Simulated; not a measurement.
# Do the potentials matter for GW? K2RbCoF6 (Fm-3m) at Γ

Aim: G0W0 levels of K2RbCoF6 (Fm-3m) at Γ with PAW set soft_1, hard PAW, norm-conserving and all-electron data.

Method: G0W0 on PBE, plane waves, several kinds of atomic data.

Report form: the programs' logs are mostly left out.

In doubt: one-shot GW on d or f shells is unsure, so the values of those runs are not to be relied on.

**1. The starting structure**

The structure is cubic, space group Fm-3m (No. 225). Conventional cell: a = 8.955 Å, b = 8.955 Å, c = 8.955 Å, α = 90.00°, β = 90.00°, γ = 90.00°. K has 12 F at 3.19 Å nearest. Nearest to Rb lie 6 F at 2.61 Å. Co has 6 F at 1.87 Å nearest. Nearest to F lie 1 Co at 1.87 Å and 1 Rb at 2.61 Å and 4 K at 3.19 Å. Farther neighbours and most contacts between anions are not listed.

The cell and positions are those that the Materials Project relaxed with its own functionals (PBE, PBE+U or r2SCAN), kept fixed.

**2. PAW set soft_1 data**

Now the one-shot GW correction: screening in the RPA, then the self-energy of the levels asked for. This step takes PAW set soft_1 files.

This step: G0W0 on PBE, plane waves, PAW; PAW set soft_1.

Input file input.yaml:

```yaml
crystal:
  lattice:
    - [0.0, 4.4773684629, 4.4773684629]
    - [4.4773684629, 0.0, 4.4773684629]
    - [4.4773684629, 4.4773684629, 0.0]
  atoms:
    - { symbol: K, position: [0.75, 0.75, 0.75] }
    - { symbol: K, position: [0.25, 0.25, 0.25] }
    - { symbol: Rb, position: [0.5, 0.5, 0.5] }
    - { symbol: Co, position: [0.0, 0.0, 0.0] }
    - { symbol: F, position: [0.791258, 0.208742, 0.208742] }
    - { symbol: F, position: [0.208742, 0.208742, 0.791258] }
    - { symbol: F, position: [0.208742, 0.791258, 0.791258] }
    - { symbol: F, position: [0.208742, 0.791258, 0.208742] }
    - { symbol: F, position: [0.791258, 0.208742, 0.791258] }
    - { symbol: F, position: [0.791258, 0.791258, 0.208742] }
kpoints:
  mp_grid: { grid: [2, 2, 2] }
hamiltonian:
  xc: pbe
  pseudopotentials: { kind: paw, paw: { folder: soft_1 } }
scf:
  occupations: { method: fixed }
gw:
  n_empty_bands: 748
  ecut_chi: 150.0
  qp_bands: [v6, c3]
  qp_kpoints: [[0, 0, 0]]
  screening: { model: contour_deformation }
```

Started as:

```bash
> dft run input.yaml --threads 2 --pin off --max-ram 92160MiB --backend cuda --events-out ev --progress --plain --runs-dir out --devices 1 --max-vram 13GiB
```

Run time: 11 s. Hardware: 1 × NVIDIA H100 80GB HBM3 (shared by 6 runs) with 2 threads of AMD EPYC 7R13 (Zen 3), shared host; peak memory 1.5 GiB; 9.2 s of CPU time.

This step gave:

```yaml
bands_summed: 791
rpa_eps_infinity_on_this_mesh_eigenvalues: 2.179, 2.179, 2.179
plane_waves_in_the_screening_matrix: 725
q_points_in_the_mesh: 8
least_direct_g0w0_gap_on_the_computed_points: 5.177 eV
```

**3. Hard PAW data**

This step: G0W0 on PBE, plane waves, PAW.

input.yaml, as its differences from that of step 2:

```diff
@@ -20,3 +20,3 @@
   xc: pbe
-  pseudopotentials: { kind: paw, paw: { folder: soft_1 } }
+  pseudopotentials: { kind: paw, source: dft }
 scf:
```

Run time: 16 s. Hardware: 1 × NVIDIA H100 80GB HBM3 (shared by 6 runs) with 2 threads; peak memory 2.3 GiB; 18 s of CPU time.

Numbers from this step:

```
bands summed                                 : 791
RPA ε∞ on this mesh (eigenvalues)            : 2.179, 2.179, 2.179
plane waves in the screening matrix          : 725
q-points in the mesh                         : 8
least direct G0W0 gap on the computed points : 5.161 eV
```

**4. Norm-conserving data**

This step: G0W0 on PBE, plane waves, norm-conserving pseudopotentials.

input.yaml, as its differences from that of step 3:

```diff
@@ -20,3 +20,3 @@
   xc: pbe
-  pseudopotentials: { kind: paw, source: dft }
+  pseudopotentials: { kind: nc }
 scf:
```

Elapsed: 17 s, on 1 × NVIDIA H100 80GB HBM3 (shared by 6 runs) with 2 threads; peak memory 2.5 GiB; 18 s of CPU time.

Numbers from this step:

| Property | Result |
| --- | --- |
| bands summed | 791 |
| RPA ε∞ on this mesh (eigenvalues) | 2.189, 2.189, 2.189 |
| plane waves in the screening matrix | 725 |
| least direct G0W0 gap on the computed points | 4.891 eV |

**5. All-electron data**

This step: G0W0 on PBE, plane waves, all-electron datasets made for the crystal.

input.yaml, as its differences from that of step 4:

```diff
@@ -20,3 +20,3 @@
   xc: pbe
-  pseudopotentials: { kind: nc }
+  pseudopotentials: { kind: all_electron }
 scf:
```

Elapsed: 47 s, on 1 × NVIDIA H100 80GB HBM3 (shared by 6 runs) with 2 threads; peak memory 6.4 GiB.

This step gave:

```yaml
bands_summed: 826
rpa_eps_infinity_on_this_mesh_eigenvalues: 2.180, 2.180, 2.180
plane_waves_in_the_screening_matrix: 725
least_direct_g0w0_gap_on_the_computed_points: 5.164 eV
```

**6. The levels at Γ**

PBE levels at Γ, in eV from the top filled level at Γ, which need not be the valence top:

| band | PAW set soft_1 | hard PAW | norm-conserving | all-electron |
| --- | --- | --- | --- | --- |
| v6 | -2.455 | -2.450 | -2.550 | -2.447 |
| v5 | -2.455 | -2.450 | -2.550 | -2.447 |
| v4 | -2.455 | -2.450 | -2.550 | -2.447 |
| v3 | 0.000 | 0.000 | 0.000 | 0.000 |
| v2 | 0.000 | 0.000 | 0.000 | 0.000 |
| v1 | 0.000 | 0.000 | 0.000 | 0.000 |
| c1 | 1.711 | 1.713 | 1.511 | 1.717 |
| c2 | 1.711 | 1.713 | 1.511 | 1.717 |
| c3 | 3.707 | 3.707 | 3.600 | 3.709 |

G0W0 levels at Γ, in eV from the top filled level at Γ, which need not be the valence top:

| band | PAW set soft_1 | hard PAW | norm-conserving | all-electron |
| --- | --- | --- | --- | --- |
| v6 | -3.252 | -3.207 | -3.359 | -3.219 |
| v5 | -3.252 | -3.207 | -3.359 | -3.219 |
| v4 | -3.252 | -3.207 | -3.359 | -3.219 |
| v3 | 0.000 | 0.000 | 0.000 | 0.000 |
| v2 | 0.000 | 0.000 | 0.000 | 0.000 |
| v1 | 0.000 | 0.000 | 0.000 | 0.000 |
| c1 | 5.177 | 5.161 | 4.891 | 5.164 |
| c2 | 5.177 | 5.161 | 4.891 | 5.164 |
| c3 | 5.684 | 5.746 | 5.556 | 5.733 |

Times are wall times on 1 × NVIDIA H100 80GB HBM3 (shared by 6 runs) with 2 threads of AMD EPYC 7R13 (Zen 3), shared host, good to a factor of about two.

| data | cutoff (eV) | plane waves | electrons | time | host memory (GiB) |
| --- | --- | --- | --- | --- | --- |
| PAW set soft_1 | 420 | 3479 | 86.0 | 11 s | 1.5 |
| hard PAW | 1050 | 13803 | 86.0 | 16 s | 2.3 |
| norm-conserving | 1320 | 19579 | 86.0 | 17 s | 2.5 |
| all-electron | 2805 | 60495 | 156.0 | 47 s | 6.4 |

**7. Results**

* PAW set soft_1: direct gap at Γ 5.18 eV (start 1.71 eV)
* hard PAW: direct gap at Γ 5.16 eV (start 1.71 eV)
* norm-conserving: direct gap at Γ 4.89 eV (start 1.51 eV)
* all-electron: direct gap at Γ 5.16 eV (start 1.72 eV)
* settings: 2×2×2 mesh, 748 empty bands, screening to 150 eV

What this shows: Against the all-electron run, the direct G0W0 gap at Γ differs by +0.01 eV (PAW set soft_1), −0.004 eV (hard PAW) and −0.27 eV (norm-conserving), and the starting gap by −0.01, −0.004 and −0.21 eV. The largest difference in any level is −0.27 eV, for c1 on norm-conserving data. All runs share mesh, empty bands and screening cutoff, which are modest; harder data converge more slowly in bands, so part of the differences is basis error. The runs have no spin polarisation. For a closed low-spin shell that is the natural state; where a d or f shell is open it is a constraint, and the gap is then not the crystal's own. With d states at the gap, one-shot GW leans hard on its start. The many-body steps are scalar-relativistic: spin-orbit coupling is not in them.

[Paths, hosts, dates, memory and timing lines, banners, echoed tables and standing remarks are left out of the program output.]

[Logs are printed without paths, hosts, clocks, repeated set-up lines and the standing remarks that a program may print on its own settings, such as how far it seeks lower states.]

[Runs of the session that timed out or met a known fault of the program may be left out.]

[Cells called generated may have been cut or substituted from an entry of the Crystallography Open Database or the Materials Project.]

[Hosts, paths, dates, database ids (printed as entryN), source tags and the programs' standing remarks are cut or masked in the printed files.]
